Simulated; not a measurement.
## Charge state +1 of S_i (6-fold void) in CdS (P6_3mc)

Wanted: the geometry of S_i (6-fold void) at charge +1 in CdS (P6_3mc), and the states that it brings. We take a cell of 72 host atoms with 1 S put in.

Calculated with an electronic-structure code; plane-wave PAW DFT, r2SCAN; relaxation and single points of a defect supercell at fixed charge in a uniform background.

### Step 1. Set-up

The cell holds 73 atoms: 36 Cd and 37 S. Cell: a = 12.492 Å, b = 12.492 Å, c = 13.535 Å, α = 90.0°, β = 90.0°, γ = 120.0°. It derives from CdS (space group P6_3mc). Nearest the centre at fractional (0.667, 0.667, 0.094): S73 at 0.00 Å, Cd66 at 2.72 Å, S68 at 2.72 Å, S60 at 2.72 Å, Cd58 at 2.72 Å, S36 at 2.72 Å, Cd34 at 2.72 Å, Cd65 at 3.20 Å. The cell carries charge +1.

Screening for the image-charge correction: ε∞ = (6.29, 6.29, 6.38), ε0 = (9.82, 9.82, 10.49), computed on the host (DFPT, PBEsol, on the r2SCAN cell), and a cell off the functional's own equilibrium shifts the ionic part.

The cell's shortest repeat is 12.5 Å.

The total moment is held at 1 μB.

### Step 2. Geometry, r2SCAN

Each atom starts 0.05 Å or so off its site in a random direction: a symmetric start keeps its symmetry, and would miss off-centre moves and Jahn–Teller distortions. Forces are taken at one point at (¼, ¼, ¼). The cell holds 1 electron fewer than the neutral one, with a uniform background that keeps it neutral on the whole. The electron count is odd, so at least one spin is unpaired; this run locks the moment at 1 μB.

The input, qp1_M1.relax/input.yaml:

```yaml
crystal:
  lattice:
    - [12.49167632, -9.0e-08, 0.0]
    - [-6.24583809, 10.81810907, 0.0]
    - [0.0, 0.0, 13.53501317]
  atoms:
    - { symbol: Cd, position: [0.22222222, 0.11111111, 0.25005262] }
    - { symbol: Cd, position: [0.11111111, 0.22222222, 5.262e-05] }
    - { symbol: S, position: [0.22222222, 0.11111111, 0.43844738] }
    - { symbol: S, position: [0.11111111, 0.22222222, 0.18844738] }
    - { symbol: Cd, position: [0.22222222, 0.11111111, 0.75005262] }
    - { symbol: Cd, position: [0.11111111, 0.22222222, 0.50005262] }
    - { symbol: S, position: [0.22222222, 0.11111111, 0.93844738] }
    - { symbol: S, position: [0.11111111, 0.22222222, 0.68844738] }
    - { symbol: Cd, position: [0.22222222, 0.44444444, 0.25005262] }
    - { symbol: Cd, position: [0.11111111, 0.55555556, 5.262e-05] }
    - { symbol: S, position: [0.22222222, 0.44444444, 0.43844738] }
    - { symbol: S, position: [0.11111111, 0.55555556, 0.18844738] }
    - { symbol: Cd, position: [0.22222222, 0.44444444, 0.75005262] }
    - { symbol: Cd, position: [0.11111111, 0.55555556, 0.50005262] }
    - { symbol: S, position: [0.22222222, 0.44444444, 0.93844738] }
    - { symbol: S, position: [0.11111111, 0.55555556, 0.68844738] }
    - { symbol: Cd, position: [0.22222222, 0.77777778, 0.25005262] }
    - { symbol: Cd, position: [0.11111111, 0.88888889, 5.262e-05] }
    - { symbol: S, position: [0.22222222, 0.77777778, 0.43844738] }
    - { symbol: S, position: [0.11111111, 0.88888889, 0.18844738] }
    - { symbol: Cd, position: [0.22222222, 0.77777778, 0.75005262] }
    - { symbol: Cd, position: [0.11111111, 0.88888889, 0.50005262] }
    - { symbol: S, position: [0.22222222, 0.77777778, 0.93844738] }
    - { symbol: S, position: [0.11111111, 0.88888889, 0.68844738] }
    - { symbol: Cd, position: [0.55555556, 0.11111111, 0.25005262] }
    - { symbol: Cd, position: [0.44444444, 0.22222222, 5.262e-05] }
    - { symbol: S, position: [0.55555556, 0.11111111, 0.43844738] }
    - { symbol: S, position: [0.44444444, 0.22222222, 0.18844738] }
    - { symbol: Cd, position: [0.55555556, 0.11111111, 0.75005262] }
    - { symbol: Cd, position: [0.44444444, 0.22222222, 0.50005262] }
    - { symbol: S, position: [0.55555556, 0.11111111, 0.93844738] }
    - { symbol: S, position: [0.44444444, 0.22222222, 0.68844738] }
    - { symbol: Cd, position: [0.55555556, 0.44444444, 0.25005262] }
    - { symbol: Cd, position: [0.44444444, 0.55555556, 5.262e-05] }
    - { symbol: S, position: [0.55555556, 0.44444444, 0.43844738] }
    - { symbol: S, position: [0.44444444, 0.55555556, 0.18844738] }
    - { symbol: Cd, position: [0.55555556, 0.44444444, 0.75005262] }
    - { symbol: Cd, position: [0.44444444, 0.55555556, 0.50005262] }
    - { symbol: S, position: [0.55555556, 0.44444444, 0.93844738] }
    - { symbol: S, position: [0.44444444, 0.55555556, 0.68844738] }
    - { symbol: Cd, position: [0.55555556, 0.77777778, 0.25005262] }
    - { symbol: Cd, position: [0.44444444, 0.88888889, 5.262e-05] }
    - { symbol: S, position: [0.55555556, 0.77777778, 0.43844738] }
    - { symbol: S, position: [0.44444444, 0.88888889, 0.18844738] }
    - { symbol: Cd, position: [0.55555556, 0.77777778, 0.75005262] }
    - { symbol: Cd, position: [0.44444444, 0.88888889, 0.50005262] }
    - { symbol: S, position: [0.55555556, 0.77777778, 0.93844738] }
    - { symbol: S, position: [0.44444444, 0.88888889, 0.68844738] }
    - { symbol: Cd, position: [0.88888889, 0.11111111, 0.25005262] }
    - { symbol: Cd, position: [0.77777778, 0.22222222, 5.262e-05] }
    - { symbol: S, position: [0.88888889, 0.11111111, 0.43844738] }
    - { symbol: S, position: [0.77777778, 0.22222222, 0.18844738] }
    - { symbol: Cd, position: [0.88888889, 0.11111111, 0.75005262] }
    - { symbol: Cd, position: [0.77777778, 0.22222222, 0.50005262] }
    - { symbol: S, position: [0.88888889, 0.11111111, 0.93844738] }
    - { symbol: S, position: [0.77777778, 0.22222222, 0.68844738] }
    - { symbol: Cd, position: [0.88888889, 0.44444444, 0.25005262] }
    - { symbol: Cd, position: [0.77777778, 0.55555556, 5.262e-05] }
    - { symbol: S, position: [0.88888889, 0.44444444, 0.43844738] }
    - { symbol: S, position: [0.77777778, 0.55555556, 0.18844738] }
    - { symbol: Cd, position: [0.88888889, 0.44444444, 0.75005262] }
    - { symbol: Cd, position: [0.77777778, 0.55555556, 0.50005262] }
    - { symbol: S, position: [0.88888889, 0.44444444, 0.93844738] }
    - { symbol: S, position: [0.77777778, 0.55555556, 0.68844738] }
    - { symbol: Cd, position: [0.88888889, 0.77777778, 0.25005262] }
    - { symbol: Cd, position: [0.77777778, 0.88888889, 5.262e-05] }
    - { symbol: S, position: [0.88888889, 0.77777778, 0.43844738] }
    - { symbol: S, position: [0.77777778, 0.88888889, 0.18844738] }
    - { symbol: Cd, position: [0.88888889, 0.77777778, 0.75005262] }
    - { symbol: Cd, position: [0.77777778, 0.88888889, 0.50005262] }
    - { symbol: S, position: [0.88888889, 0.77777778, 0.93844738] }
    - { symbol: S, position: [0.77777778, 0.88888889, 0.68844738] }
    - { symbol: S, position: [0.666667, 0.666667, 0.09425] }
  host:
    repeats: [3, 3, 2]
    atoms:
      - { symbol: Cd, position: [0.66666667, 0.33333333, 0.50010523] }
      - { symbol: Cd, position: [0.33333333, 0.66666667, 0.00010523] }
      - { symbol: S, position: [0.66666667, 0.33333333, 0.87689477] }
      - { symbol: S, position: [0.33333333, 0.66666667, 0.37689477] }
total_charge: 1
basis:
  ecutwfc: 500
  xc_grid: 2
hamiltonian:
  xc: r2scan
  pseudopotentials: { kind: paw, paw: { folder: soft_1 } }
kpoints:
  mp_grid: { grid: [1, 1, 1], shift: [0.25, 0.25, 0.25] }
magnetization:
  spin_polarized: true
  initial_magnetization: 1
  spin_locking: { lock_magnetization: hard }
scf:
  occupations: { method: fixed }
  max_iter: 100
output:
  forces: true
  charged_corrections:
    epsilon: [6.29, 6.29, 6.38]
    static_epsilon: [9.82, 9.82, 10.49]
    defect_position: [0.666667, 0.666667, 0.09425]
relax:
  f_tol: 0.02
  max_steps: 80
  random_displacement: { amplitude: 0.05, seed: 8273 }
checkpoint:
  write: "../qp1_M1.relax.run"
  compress: false
  write_wavefunctions: true
  write_every: 100000
```

Started as:

```sh
$ dft run input.yaml --threads 5 --pin off --max-ram 37683MiB --backend cuda --events-out ev --progress --plain --runs-dir out
```

Numbers of over 12 decimals in the logs are rounded to 6 here.

Log:

```text
[... repeated set-up lines and file paths are left out, and long positions are rounded to six places ...]
Warning: This run holds its total moment fixed (magnetization.spin_locking.lock_magnetization: hard) and mixes its density by anderson or broyden (scf.mixing.algorithm, typed or taken by auto). [...]
Engine: dft, x86_64-unknown-linux-gnu
Pseudopotentials: kind: paw
Pseudopotential: Cd, paw, valence charge 20, recommended cutoff 500 eV (meta_gga), soft_1/Cd.paw
Pseudopotential: S, paw, valence charge 6, recommended cutoff 500 eV (meta_gga), soft_1/S.paw
Functional definition: r2SCAN
  parameter k0 = 0.174
  parameter k1 = 0.065
  parameter a1 = 4.9479
  exchange = r2scan_x(k0 = k0, k1 = k1, a1 = a1)
  correlation = r2scan_c
device memory: the entry about to start is reckoned to put 13.9 GiB on a device that reports 78.6 GiB free
GPU FFT provider: cuFFT
GPU libraries: cuBLAS 13.8.2, cuFFT 12.4.0, cuSOLVER 12.3.4
Crystal: 73 atoms, lattice volume = 1829.072 Å³
Basis set: ecut = 500 eV, 46549 PW (Γ), exchange–correlation on 192×192×200 points (8 copies of the dense FFT grid, shifted against one another)
Bands: 566, of which v1, the nominal top of the filled ones, is band 471 counted from 1 (470 counted from 0)
Symmetry: 1 space group operations
k-points: 1
Non-local potential: Cd, projectors of the file, l = 0: 3, l = 1: 2, l = 2: 2, l = 3: 1
Non-local potential: S, projectors of the file, l = 0: 2, l = 1: 2, l = 2: 1
PAW form: soft (Blöchl's): semilocal exchange-correlation on the pseudo side does not see the compensation charge
PAW frozen core: Cd, regenerated for the run's functional (the file was generated under x = pbe(κ = 0.804, μ = 0.219515), c = pbe(β = 0.066725))
PAW frozen core: S, regenerated for the run's functional (the file was generated under x = pbe(κ = 0.804, μ = 0.219515), c = pbe(β = 0.066725))
PAW one-centre angular grid: Cd, 590 points (default); XC on 160 Gauss nodes
PAW one-centre angular grid: S, 302 points (default); XC on 160 Gauss nodes
Initial density: superposition of atomic densities (chi_scale 0.1, normalization cell, long waves kept (reshape's long-wave potential 0.19 eV rms))
Starting moments: Σ|m| = 1 μB on 73 of 73 sites
Initial wavefunctions: pseudopotential atomic-orbital guess
GPU buffer pool allocated for 921600 grid points (all kernels)
GPU transforms: local potential and band sums: pruned to the plane-wave sphere, on 96×96×100
Functional: x = r2scan, c = r2scan; τ floored in thin density (d = 2e-4 eV/Å³)
iter 1 solved again at ethr=2.55e-3 eV; its pass at ethr=3.10e-3 eV (dr2=2.40e1 eV) is discarded
SCF iter   1: F=—  HF=-331235.071090 eV  |F-HF|=—  |Δ(HF+E_count)|=         —  Δρ=1.83e-2 (↑1.70e-2 ↓1.83e-2)  dr2=2.39e1  dr2_τ=1.40e-1  dr2_m=7.79e-2  M=1.000 μB ∫|m|=1.052 μB  β_m=1.20  ethr=2.55e-3  ⟨swp⟩=1.0  Hψ=4508  notcnv=0  defer=180
preconditioner: auto → Resta (q_TF=auto, 2.442 Å⁻¹)  ε∞=4.3  [insulator: Δε(μ)=0.118 eV  Ē_g=12.269 eV  n_scr=442 (ndim 8)  ℏωp=22.2 eV  f_vac=0.077  ε∞_Penn≈4.3]
spin=Collinear: Resta preconditioning applied to the charge; magnetization (m = ρ↑ − ρ↓) channel mixes plain (no charge-response kernel on spin).
SCF iter   2: F=—  HF=-331233.011220 eV  |F-HF|=—  |Δ(HF+E_count)|=    2.06e0  Δρ=1.15e-2 (↑1.14e-2 ↓1.15e-2)  dr2=9.09e0  dr2_τ=1.36e-1  dr2_m=3.10e-2  M=1.000 μB ∫|m|=1.550 μB  β_m=1.20  ethr=2.54e-3  ⟨swp⟩=2.5  Hψ=1249  notcnv=0  defer=187  κ⁻¹=1.0e0(r=1)
SCF iter   3: F=—  HF=-331233.235029 eV  |F-HF|=—  |Δ(HF+E_count)|=   2.24e-1  Δρ=5.20e-3 (↑5.13e-3 ↓5.20e-3)  dr2=1.60e0  dr2_τ=1.50e-2  dr2_m=5.93e-3  M=1.000 μB ∫|m|=2.464 μB  β_m=1.20  ethr=9.66e-4  ⟨swp⟩=3.0  Hψ=1917  notcnv=0  defer=187  κ⁻¹=5.6e-2(r=2)
SCF iter   4: F=—  HF=-331233.381752 eV  |F-HF|=—  |Δ(HF+E_count)|=   1.47e-1  Δρ=3.18e-3 (↑3.16e-3 ↓3.18e-3)  dr2=6.36e-1  dr2_τ=3.91e-3  dr2_m=2.49e-3  M=1.000 μB ∫|m|=2.564 μB  β_m=1.20  ethr=1.70e-4  ⟨swp⟩=3.0  Hψ=1916  notcnv=0  defer=187  κ⁻¹=1.9e-2(r=3)
SCF iter   5: F=—  HF=-331233.494795 eV  |F-HF|=—  |Δ(HF+E_count)|=   1.13e-1  Δρ=8.99e-4 (↑8.99e-4 ↓8.55e-4)  dr2=5.66e-2  dr2_τ=3.95e-4  dr2_m=1.55e-3  M=1.000 μB ∫|m|=2.529 μB  β_m=1.20  ethr=6.75e-5  ⟨swp⟩=3.0  Hψ=1612  notcnv=0  defer=187  κ⁻¹=1.8e-3(r=4)
SCF iter   6: F=—  HF=-331233.519414 eV  |F-HF|=—  |Δ(HF+E_count)|=   2.46e-2  Δρ=5.58e-4 (↑5.35e-4 ↓5.58e-4)  dr2=1.77e-2  dr2_τ=1.84e-4  dr2_m=4.35e-4  M=1.000 μB ∫|m|=2.534 μB  β_m=1.20  ethr=6.02e-6  ⟨swp⟩=3.0  Hψ=2265  notcnv=0  defer=187  κ⁻¹=7.1e-4(r=5)
SCF iter   7: F=—  HF=-331233.532154 eV  |F-HF|=—  |Δ(HF+E_count)|=   1.27e-2  Δρ=3.40e-4 (↑3.37e-4 ↓3.40e-4)  dr2=6.06e-3  dr2_τ=9.44e-5  dr2_m=2.01e-4  M=1.000 μB ∫|m|=2.545 μB  β_m=1.20  ethr=1.88e-6  ⟨swp⟩=3.0  Hψ=2265  notcnv=0  defer=187  κ⁻¹=2.5e-4(r=6)
SCF iter   8: F=—  HF=-331233.533576 eV  |F-HF|=—  |Δ(HF+E_count)|=   1.42e-3  Δρ=1.45e-4 (↑1.40e-4 ↓1.45e-4)  dr2=1.36e-3  dr2_τ=1.15e-5  dr2_m=4.89e-5  M=1.000 μB ∫|m|=2.552 μB  β_m=1.20  ethr=6.44e-7  ⟨swp⟩=3.0  Hψ=2445  notcnv=0  defer=187  κ⁻¹=4.9e-5(r=7)
[...]
relax step  17: F+E_penalty+E_count = -331236.22657740 eV  Δ(F+E_penalty+E_count) = -6.112e-4 eV  max|allowed force component| = 7.260e-3 eV/Å  Δτ_max = 0.0163 Å  (12 SCF iters, accepted)
NSCF: frozen V_eff on 1 k-points
the band table was solved once a step of the walk had ended and its energy, with any forces and stress, was formed, with the checks that follow a solve (5599 applications of the Hamiltonian). They found nothing against the state; [...]
iter 1 solved again at ethr=1.00e-12 eV; its pass at ethr=3.10e-3 eV (dr2=9.30e-9 eV) is discarded
SCF iter   1: F=—  HF=-331236.226577 eV  |F-HF|=—  |Δ(HF+E_count)|=         —  Δρ=5.13e-7 (↑4.09e-7 ↓5.13e-7)  dr2=9.26e-9  dr2_τ=1.04e-10  dr2_m=4.47e-10  M=1.000 μB ∫|m|=1.171 μB  β_m=1.20  ethr=1.00e-12  ⟨swp⟩=2.0  Hψ=4081  notcnv=0
SCF iter   2: F=-331236.226577 eV  HF=-331236.226577 eV  |F-HF|=2.97e-9  |Δ(HF+E_count)|=   3.73e-9  Δρ=4.09e-7 (↑3.19e-7 ↓4.09e-7)  dr2=6.77e-9  dr2_τ=4.89e-11  dr2_m=1.26e-10  M=1.000 μB ∫|m|=1.171 μB  ethr=1.00e-12  ⟨swp⟩=3.0  Hψ=2734  notcnv=0
SCF 18 converged in 2 iterations: F = -331236.226577 eV  dr2 = 6.77e-9
NSCF: frozen V_eff on 1 k-points
the band table was solved once a step of the walk had ended and its energy, with any forces and stress, was formed, with the checks that follow a solve (3992 applications of the Hamiltonian). They found nothing against the state; [...]
SCF converged after 2 iterations
Stability not checked: this state was not tested for a lower state beside it, because the mixer in use, unlike msr1, does not test its closes by its own steps (another_mixer; see scf.mixing.algorithm and scf.lower_state_search)
Magnetization: 1.0000 μB (471.0000 up, 470.0000 down)
Absolute magnetization: 1.1714 μB (∫|ρ↑−ρ↓|, with the PAW one-centre terms)
Spin contamination: 0.0061 ħ² per cell (⟨S²⟩ above its minimum at these occupations)
Per-site moments (μB) at R_I (Å): [(0.00100411, 1.045986), (1.388362911855794e-5, 1.044556), (0.000244129, 1.044899), [... 70 left out ...]
Free energy (F): -331236.226577 eV
Harris-Foulkes:  -331236.226577 eV  (|F-HF|=2.97e-9)
Internal energy: -331236.226577 eV  (E = F + TS)
E sigma→0 (E₀):  -331236.226577 eV
Fermi energy:    6.360915 (↑ 6.277699, ↓ 6.360915) eV
--- Per-component energies (eV) ---
  E_band       = -19373.804618
  E_kinetic    = 19743.643641
  E_local      = -146947.654389  (includes V_loc(G=0)·N_el)
  E_nonlocal   = 5643.766415
  E_hartree    = 66901.865265
  E_xc         = -8443.230869
  E_vxc        = -11075.324875  (∫ρ·V_xc dr)
  E_paw        = -171216.992045  (= ΣΔE_a)
  E_vpaw       = -21232.160964  (= ΣTr[D̂ρ^β])
  E_aug_tail   = 0.000366  (compensation charges beyond the density's cutoff)
  E_vtau       = 690.194741  (kinetic-family band-sum trace: ∫τ·v_τ [+ j·A + Jᵃ·Aᵃ] dr)
  E_ewald      = -96893.232061
  E_core_change = -24.392899  (= ΣΔE_core)
  E_smearing   = -0.000000  (= −TS)
  E_closure    = -0.000000  (closes the sum)
  E_deformation_potential = 12.605779  (in the stress; not in F)
  Σ components = -331236.226577   (vs F -331236.226577, Δ=0.00e0)
--- Forces (eV/Å), atoms counted from 1 ---
  atom   1  Cd    -0.00171696    -0.00075109     0.00134026
  atom   2  Cd    -0.00087158    -0.00127320    -0.00199150
  [... 31 atoms left out ...]
  atom  34  Cd    -0.00341512    -0.00123450     0.00254817
  [... 1 atom left out ...]
  atom  36  S     -0.00523551    -0.00300750    -0.00099015
  [... 4 atoms left out ...]
  atom  41  Cd    -0.00053657    -0.00116294     0.00168274
  [... 16 atoms left out ...]
  atom  58  Cd    -0.00060873     0.00120623     0.00330355
  [... 1 atom left out ...]
  atom  60  S      0.00127526     0.00223136     0.00170272
  [... 4 atoms left out ...]
  atom  65  Cd     0.00180730     0.00206808    -0.00028189
  atom  66  Cd    -0.00120626    -0.00079118     0.00049583
  [... 1 atom left out ...]
  atom  68  S      0.00155973    -0.00173064    -0.00066798
  [... 2 atoms left out ...]
  atom  71  S     -0.00379377    -0.00479623     0.00164750
  [... 1 atom left out ...]
  atom  73  S     -0.00227164    -0.00119030     0.00099851
  max |Σ_I F_I| component: 1.55e-2 eV/Å
--- Charged-cell corrections in eV (Makov–Payne, q = +1.000 e, ε = [9.820, 9.820, 10.490]) ---
  F (periodic)     = -331236.226577  (uncorrected; the corrections below are reported, never added to it)
  E_corr1          = +0.166944  (monopole, q²α_M/2ε̄L, of the cell on which ε is isotropic)
  F Makov-Payne    = -331236.059633  (F + E_corr1; no measured alignment; for a localised charge, not one spread in a band: unchecked)
  no potential alignment in this run, which stands beside a crystal: run the host's input off dft write-host-input, and read the two finished runs by dft place-levels (neither reads a slab, a wire or a sheet, whose cell leaves a vacuum)
--- Band table (eV) ---
  k-point 0 ↑: bands = ["-97.9743", "-97.8541", "-97.8022", "-97.7927", [... 558 left out ...] "13.9236", "13.9568", "13.9768", "14.0063"]
  k-point 0 ↓: bands = ["-97.9616", "-97.8477", "-97.7957", "-97.7876", [... 558 left out ...] "13.9290", "13.9638", "13.9852", "14.0149"]
--- Relaxed structure (17 steps of the walk, 16 accepted, 0 SCFs on fresh bases) ---
  F+E_penalty+E_count = -331236.22657740 eV   max|allowed force component| = 7.260e-3 eV/Å
  atoms:
    - { symbol: Cd, position: [0.223787, 0.113848, 0.249018] }
    - { symbol: Cd, position: [0.109492, 0.222967, -0.000778] }
    [... 31 atoms left out ...]
    - { symbol: Cd, position: [0.444092, 0.556115, -0.000826] }
    [... 1 atom left out ...]
    - { symbol: S, position: [0.439217, 0.557198, 0.187870] }
    [... 4 atoms left out ...]
    - { symbol: Cd, position: [0.549981, 0.778579, 0.249987] }
    [... 16 atoms left out ...]
    - { symbol: Cd, position: [0.782318, 0.559865, -0.044288] }
    [... 1 atom left out ...]
    - { symbol: S, position: [0.866792, 0.577473, 0.149653] }
    [... 4 atoms left out ...]
    - { symbol: Cd, position: [0.899815, 0.816281, 0.257816] }
    - { symbol: Cd, position: [0.773939, 0.889883, -0.002062] }
    [... 1 atom left out ...]
    - { symbol: S, position: [0.772030, 0.900004, 0.186668] }
    [... 2 atoms left out ...]
    - { symbol: S, position: [0.890988, 0.787409, 0.931248] }
    [... 1 atom left out ...]
    - { symbol: S, position: [0.720199, 0.600798, 0.171405] }
```

It took 59 s on 1 × NVIDIA H100 80GB HBM3 with 5 threads of AMD EPYC 7R13 (Zen 3), shared host; peak memory 4.8 GiB.

The steps of the relaxation:

```csv
step,energy less that of the first step (eV),largest force component (eV/Å)
1,0.0000,0.9064
2,-0.7438,0.2408
3,-0.8606,0.2797
4,-1.0133,0.7066
5,-1.3473,0.9308
6,-1.6484,0.4534
7,-1.9503,0.9207
8,-2.2160,0.9087
9,-2.4110,0.5786
10,-2.5823,0.3560
11,-2.6429,0.1054
12,-2.6669,0.0918
13,-2.6764,0.2211
14,-2.6888,0.0675
15,-2.6916,0.0209
16,-2.6901,0.0548
17,-2.6923,0.0073
```

Relaxation step 16 was tried and not accepted.

The atoms that moved most (Å, from the sites as typed, ahead of the random displacement, the mean shift of all atoms taken out):

```csv
atom,dx,dy,dz,length
S73,1.078,-0.710,1.047,1.662
S60,0.973,0.240,-0.522,1.130
Cd58,0.027,0.049,-0.597,0.600
Cd65,-0.106,0.419,0.108,0.446
Cd33,-0.262,-0.141,0.181,0.348
Cd57,0.236,-0.164,0.157,0.327
S68,-0.144,0.123,-0.021,0.190
S71,-0.036,0.107,-0.094,0.147
```

The largest force component ends at 0.0073 eV/Å, within the tolerance of 0.02 eV/Å. The energy fell by 2.69 eV, counted from the randomly displaced start.

Neighbours of S73 at the end:

```
atom  distance (Å)
 S60         2.015
Cd33         2.590
Cd65         2.758
Cd58         3.128
 S36         3.279
 S68         3.466
 S39         3.793
Cd41         3.912
 S71         3.947
Cd34         3.964
```

Among the atoms that came to bonding distance: S60–S73 2.01 Å (from 2.72).

[end of part 1 of 2]

[Logs are printed without paths, hosts, clocks, repeated set-up lines and the standing remarks that a program may print on its own settings, such as how far it seeks lower states.]

[Hosts, paths, dates, database ids (printed as entryN), source tags and the programs' standing remarks are cut or masked in the printed files.]

[A defect's name tells the site on which it was built; relaxed atoms can leave that site.]

[For some hosts the program warned that the k-mesh of the response run may be too coarse for force constants and the static dielectric constant; such warnings are not shown here.]
